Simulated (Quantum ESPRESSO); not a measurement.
## PbSe (Clausthalite): phonons by level of theory

Wanted: the same phonon run on PbSe (Clausthalite) at several levels.

Main program and level: Quantum ESPRESSO 7.5; DFT LDA, scalar-relativistic, plane waves, GBRV ultrasoft pseudopotentials.

## 1. The structure

Symmetry: Fm-3m, No. 225, cubic system. The conventional cell has a = 6.121 Å, b = 6.121 Å, c = 6.121 Å, α = 90.00°, β = 90.00°, γ = 90.00°. Nearest to Pb lie 6 Se at 3.06 Å. Nearest to Se lie 6 Pb at 3.06 Å. Farther neighbours and most contacts between anions are not listed.

## 2. A first look

Before anything dear is run, a loose run with smearing shows whether this is a metal and how far the cell is from rest.

File probe.in:

```
 &control
    calculation='scf',
    prefix='x',
    outdir='./tmp',
    pseudo_dir='./pseudo',
    tprnfor=.true.,
    tstress=.true.,
    verbosity='high',
 /
 &system
    ibrav=0,
    nat=2,
    ntyp=2,
    ecutwfc=40.0,
    ecutrho=240.0,
    occupations='smearing',
    smearing='gaussian',
    degauss=0.01,
 /
 &electrons
    conv_thr=1.0d-07,
    mixing_beta=0.7,
    electron_maxstep=100,
 /
ATOMIC_SPECIES
 Pb    207.2000  Pb.upf
 Se     78.9710  Se.upf
CELL_PARAMETERS angstrom
    -3.060650000    0.000000000    3.060650000
     0.000000000    3.060650000    3.060650000
    -3.060650000    3.060650000    0.000000000
ATOMIC_POSITIONS crystal
 Pb     0.000000000   0.000000000   0.000000000
 Se     0.500000000   0.500000000   0.500000000
K_POINTS automatic
 6 6 6 0 0 0
```

Launch:

```sh
$ OMP_NUM_THREADS=1 mpirun -n 4 pw.x -nk 4 -in probe.in > probe.out
```

Log:

```text
[banners, grids, parts of the stress and lines that vanish by symmetry left out]
Program PWSCF v.7.5
     Message from routine setup:
     using ibrav=0 with symmetry is DISCOURAGED, use correct ibrav instead
[...]
kinetic-energy cutoff     =      40.0000  Ry
     charge density cutoff     =     240.0000  Ry
     scf convergence threshold =      1.0E-07
[...]
Exchange-correlation= SLA  PZ   NOGX NOGC
                           (   1   1   0   0   0   0   0)
[...]
48 Sym. Ops., with inversion, found
[...]
(     0          1          0      )
                  (     0          0          1      )
[...]
(  0.0000000  1.0000000  0.0000000 )
                  ( -0.0000000 -0.0000000  1.0000000 )
[...]
(     1          0         -1      )
                  (     0          0         -1      )
[...]
( -0.0000000 -1.0000000 -0.0000000 )
[...]
(     0          1         -1      )
                  (     0          1          0      )
[...]
( -1.0000000  0.0000000  0.0000000 )
                  (  0.0000000  1.0000000 -0.0000000 )
[...]
number of k points=    16  Gaussian smearing, width (Ry)=  0.0100
[...]
End of self-consistent calculation
[...]
the Fermi energy is     7.9064 ev
!    total energy              =    -207.29383130 Ry
[...]
convergence has been achieved in   7 iterations
[...]
atom    1 type  1   force =    -0.00000000    0.00000000   -0.00000000
     atom    2 type  2   force =     0.00000000   -0.00000000    0.00000000
[...]
Total force =     0.000000     Total SCF correction =     0.000000
[...]
total   stress  (Ry/bohr**3)                   (kbar)     P=      -23.13
[...]
XML data file, charge density, pseudopotentials, collected wavefunctions

   JOB DONE.
```

It took 5.1 s on 4 MPI ranks of Intel Xeon Platinum 8259CL at 2.50GHz (Skylake/Cascade Lake), shared host.

Numbers from this step:

| Item | Value |
| --- | --- |
| volume per atom | 28.67 Å³ |
| pressure | -2.313 GPa |
| gap on the k-mesh | 0.1883 eV |

A gap of 0.19 eV on this mesh is too small to trust, so smearing is kept; the start stands at -2.3 GPa.

## 3. Relaxation

The relaxation runs at a cutoff a fifth above that of the response, since stress converges more slowly with the basis than frequencies do. Forces and stress are brought to rest with tight thresholds.

File relax.in:

```
 &control
    calculation='vc-relax',
    prefix='x',
    outdir='./tmp',
    pseudo_dir='./pseudo',
    tprnfor=.true.,
    tstress=.true.,
    forc_conv_thr=2.0d-05,
    etot_conv_thr=1.0d-07,
    nstep=40,
 /
 &system
    ibrav=0,
    nat=2,
    ntyp=2,
    ecutwfc=48,
    ecutrho=288.0,
    occupations='smearing',
    smearing='gaussian',
    degauss=0.002,
 /
 &electrons
    conv_thr=1.0d-11,
    mixing_beta=0.7,
    electron_maxstep=100,
 /
 &ions
 /
 &cell
    press_conv_thr=0.2,
 /
ATOMIC_SPECIES
 Pb    207.2000  Pb.upf
 Se     78.9710  Se.upf
CELL_PARAMETERS angstrom
    -3.060650000    0.000000000    3.060650000
     0.000000000    3.060650000    3.060650000
    -3.060650000    3.060650000    0.000000000
ATOMIC_POSITIONS crystal
 Pb     0.000000000   0.000000000   0.000000000
 Se     0.500000000   0.500000000   0.500000000
K_POINTS automatic
 10 10 10 0 0 0
```

Launch:

```sh
$ OMP_NUM_THREADS=1 mpirun -n 4 pw.x -nk 4 -in relax.in > relax.out
```

Log:

```text
[banners, grids, parts of the stress and lines that vanish by symmetry left out]
[banner, memory and clock lines left out]
Program PWSCF v.7.5

[...]
kinetic-energy cutoff     =      48.0000  Ry
     charge density cutoff     =     288.0000  Ry
     scf convergence threshold =      1.0E-11
[...]
energy convergence thresh.=      1.0E-07
     force convergence thresh. =      2.0E-05
     press convergence thresh. =      2.0E-01
     Exchange-correlation= SLA  PZ   NOGX NOGC
                           (   1   1   0   0   0   0   0)
[...]
48 Sym. Ops., with inversion, found
[...]
number of k points=    47  Gaussian smearing, width (Ry)=  0.0020
[...]
c_bands:  1 eigenvalues not converged
[...]
End of self-consistent calculation
[...]
the Fermi energy is     7.9097 ev
!    total energy              =    -207.29381538 Ry
[...]
convergence has been achieved in  12 iterations
[...]
atom    1 type  1   force =     0.00000000    0.00000000   -0.00000000
     atom    2 type  2   force =    -0.00000000   -0.00000000    0.00000000
     Total force =     0.000000     Total SCF correction =     0.000000
[...]
total   stress  (Ry/bohr**3)                   (kbar)     P=      -22.45
[...]
number of bfgs steps    =   0
[...]
CELL_PARAMETERS (angstrom)
[...]
ATOMIC_POSITIONS (crystal)
Pb              -0.0000000000        0.0000000000        0.0000000000
Se               0.5000000000        0.5000000000        0.5000000000
[...]
New effective cutoffs (rho, wfc):  290.16   48.36
[...]
End of self-consistent calculation
[...]
the Fermi energy is     8.0790 ev
!    total energy              =    -207.29440181 Ry
[...]
convergence has been achieved in   8 iterations
[...]
atom    1 type  1   force =    -0.00000000   -0.00000000    0.00000000
     atom    2 type  2   force =     0.00000000    0.00000000   -0.00000000
     Total force =     0.000000     Total SCF correction =     0.000000
[...]
total   stress  (Ry/bohr**3)                   (kbar)     P=      -16.70
[...]
number of bfgs steps    =   1
[...]
CELL_PARAMETERS (angstrom)
[...]
ATOMIC_POSITIONS (crystal)
Pb               0.0000000000        0.0000000000       -0.0000000000
Se               0.5000000000        0.5000000000        0.5000000000
[...]
New effective cutoffs (rho, wfc):  293.53   48.93
[...]
End of self-consistent calculation
[...]
the Fermi energy is     8.3383 ev
!    total energy              =    -207.29494287 Ry
[...]
convergence has been achieved in  10 iterations
[...]
atom    1 type  1   force =     0.00000000    0.00000000    0.00000000
     atom    2 type  2   force =     0.00000000    0.00000000    0.00000000
     Total force =     0.000000     Total SCF correction =     0.000000
[...]
total   stress  (Ry/bohr**3)                   (kbar)     P=       -7.44
[...]
number of bfgs steps    =   2
[...]
CELL_PARAMETERS (angstrom)
[...]
ATOMIC_POSITIONS (crystal)
[...]
New effective cutoffs (rho, wfc):  296.22   49.37
[...]
End of self-consistent calculation
[...]
the Fermi energy is     8.5471 ev
!    total energy              =    -207.29505728 Ry
[...]
convergence has been achieved in   9 iterations
[...]
atom    1 type  1   force =     0.00000000    0.00000000    0.00000000
     atom    2 type  2   force =    -0.00000000    0.00000000   -0.00000000
     Total force =     0.000000     Total SCF correction =     0.000000
[...]
total   stress  (Ry/bohr**3)                   (kbar)     P=        0.31
[...]
number of bfgs steps    =   3
[...]
CELL_PARAMETERS (angstrom)
[...]
ATOMIC_POSITIONS (crystal)
[...]
New effective cutoffs (rho, wfc):  296.11   49.36
[...]
End of self-consistent calculation
[...]
the Fermi energy is     8.5388 ev
!    total energy              =    -207.29505749 Ry
[...]
convergence has been achieved in   6 iterations
[...]
atom    1 type  1   force =     0.00000000    0.00000000    0.00000000
     atom    2 type  2   force =     0.00000000    0.00000000    0.00000000
     Total force =     0.000000     Total SCF correction =     0.000000
[...]
total   stress  (Ry/bohr**3)                   (kbar)     P=       -0.00
[...]
number of bfgs steps    =   4
[...]
small trust_radius: resetting bfgs history
[...]
CELL_PARAMETERS (angstrom)
[...]
ATOMIC_POSITIONS (crystal)
[...]
New effective cutoffs (rho, wfc):  296.11   49.36
[...]
End of self-consistent calculation
[...]
the Fermi energy is     8.5388 ev
!    total energy              =    -207.29505749 Ry
[...]
convergence has been achieved in   3 iterations
[...]
atom    1 type  1   force =    -0.00000000   -0.00000000    0.00000000
     atom    2 type  2   force =    -0.00000000   -0.00000000    0.00000000
     Total force =     0.000000     Total SCF correction =     0.000000
[...]
total   stress  (Ry/bohr**3)                   (kbar)     P=       -0.00
[...]
bfgs converged in   6 scf cycles and   5 bfgs steps
[...]
End of BFGS Geometry Optimization
     Final enthalpy           =    -207.2950574902 Ry
     File ./tmp/x.bfgs deleted, as requested
[...]
CELL_PARAMETERS (angstrom)
[...]
ATOMIC_POSITIONS (crystal)
Pb               0.0000000000        0.0000000000       -0.0000000000
Se               0.5000000000        0.5000000000        0.5000000000
[...]
Final scf calculation at the relaxed structure.
[...]
kinetic-energy cutoff     =      48.0000  Ry
     charge density cutoff     =     288.0000  Ry
     scf convergence threshold =      1.0E-13
[...]
press convergence thresh. =      2.0E-01
     Exchange-correlation= SLA  PZ   NOGX NOGC
                           (   1   1   0   0   0   0   0)
[...]
48 Sym. Ops., with inversion, found
[...]
number of k points=    47  Gaussian smearing, width (Ry)=  0.0020
[...]
c_bands:  1 eigenvalues not converged
     c_bands:  1 eigenvalues not converged
     c_bands:  1 eigenvalues not converged
[...]
c_bands:  1 eigenvalues not converged
[...]
c_bands:  1 eigenvalues not converged
[...]
End of self-consistent calculation
[...]
the Fermi energy is     8.5388 ev
!    total energy              =    -207.29501347 Ry
[...]
convergence has been achieved in  11 iterations
[...]
atom    1 type  1   force =     0.00000000    0.00000000   -0.00000000
     atom    2 type  2   force =    -0.00000000   -0.00000000    0.00000000
     Total force =     0.000000     Total SCF correction =     0.000000
[...]
total   stress  (Ry/bohr**3)                   (kbar)     P=       -0.10
[...]
XML data file, charge density, pseudopotentials, collected wavefunctions
```

Run time: 69 s. Hardware: 4 MPI ranks.

Relaxation path:

```
step  energy less that of the first step (eV)  largest force (eV/Å)  pressure (GPa)  volume (Å³)
   1                                   0.0000                0.0000           -2.25        57.34
   2                                  -0.0080                0.0000           -1.67        56.69
   3                                  -0.0153                0.0000           -0.74        55.72
   4                                  -0.0169                0.0000            0.03        54.96
   5                                  -0.0169                0.0000            0.00        54.99
   6                                  -0.0169                0.0000            0.00        54.99
   7                                  -0.0163                0.0000           -0.01        54.99
```

```
conventional cell, symmetrised  before  after  change
                         a (Å)   6.121  6.036  -1.4 %
                         b (Å)   6.121  6.036  -1.4 %
                         c (Å)   6.121  6.036  -1.4 %
              volume (Å³/atom)   28.67  27.49  -4.1 %
```

Final coordinates:

```xyz
2
Lattice="-3.0182 0.0000 3.0182 0.0000 3.0182 3.0182 -3.0182 3.0182 0.0000" Properties=species:S:1:pos:R:3 pbc="T T T"
Pb    0.0000    0.0000    0.0000
Se   -3.0182    3.0182    3.0182
```

The last row of the table of steps is pw.x's closing run on a basis chosen anew for the final cell, so its energy can jump.

Numbers from this step:

| Property | Result |
| --- | --- |
| volume per atom | 27.49 Å³ |
| pressure | -0.01 GPa |
| gap on the k-mesh | 0.04210 eV |

The volume changes by -4.1 % from the cell with which this run began.

## 4. Ground state

Perturbation theory inherits every error of the wavefunctions, so the threshold is set near the limit of the arithmetic. Smearing stays on, as the first look found no gap above 0.3 eV.

File scf.in:

```
 &control
    calculation='scf',
    prefix='x',
    outdir='./tmp',
    pseudo_dir='./pseudo',
    tprnfor=.true.,
    tstress=.true.,
 /
 &system
    ibrav=0,
    nat=2,
    ntyp=2,
    ecutwfc=40.0,
    ecutrho=240.0,
    occupations='smearing',
    smearing='gaussian',
    degauss=0.002,
 /
 &electrons
    conv_thr=1.0d-12,
    mixing_beta=0.7,
    electron_maxstep=100,
 /
ATOMIC_SPECIES
 Pb    207.2000  Pb.upf
 Se     78.9710  Se.upf
CELL_PARAMETERS angstrom
    -3.018201426    0.000000000    3.018201426
     0.000000000    3.018201426    3.018201426
    -3.018201426    3.018201426    0.000000000
ATOMIC_POSITIONS crystal
 Pb     0.000000000   0.000000000   0.000000000
 Se     0.500000000   0.500000000   0.500000000
K_POINTS automatic
 12 12 12 0 0 0
```

Launch:

```sh
$ OMP_NUM_THREADS=1 mpirun -n 4 pw.x -nk 4 -in scf.in > scf.out
```

Log:

```text
[banners, grids, parts of the stress and lines that vanish by symmetry left out]
[banner, memory and clock lines left out]
Program PWSCF v.7.5

[...]
kinetic-energy cutoff     =      40.0000  Ry
     charge density cutoff     =     240.0000  Ry
     scf convergence threshold =      1.0E-12
[...]
Exchange-correlation= SLA  PZ   NOGX NOGC
                           (   1   1   0   0   0   0   0)
[...]
48 Sym. Ops., with inversion, found
[...]
number of k points=    72  Gaussian smearing, width (Ry)=  0.0020
[...]
c_bands:  1 eigenvalues not converged
[...]
End of self-consistent calculation
[...]
the Fermi energy is     8.5391 ev
!    total energy              =    -207.29463676 Ry
[...]
convergence has been achieved in  13 iterations
[...]
atom    1 type  1   force =    -0.00000000   -0.00000000    0.00000000
     atom    2 type  2   force =     0.00000000    0.00000000   -0.00000000
     Total force =     0.000000     Total SCF correction =     0.000000
[...]
total   stress  (Ry/bohr**3)                   (kbar)     P=        0.12
[...]
XML data file, charge density, pseudopotentials, collected wavefunctions
```

Wall time 18 s (4 MPI ranks).

Read from the output:

```yaml
pressure: 0.01200 GPa
gap_on_the_k_mesh: 0.04180 eV
```

The cell stands at 0.012 GPa, close enough for phonons.

(Continued in part 2 of 5.)

[Host names and launcher messages were left out of these logs when they were recorded.]

[Logs are printed without paths, hosts, clocks, repeated set-up lines and the standing remarks that a program may print on its own settings, such as how far it seeks lower states.]

[Hosts, paths, dates, database ids (printed as entryN), source tags and the programs' standing remarks are cut or masked in the printed files.]
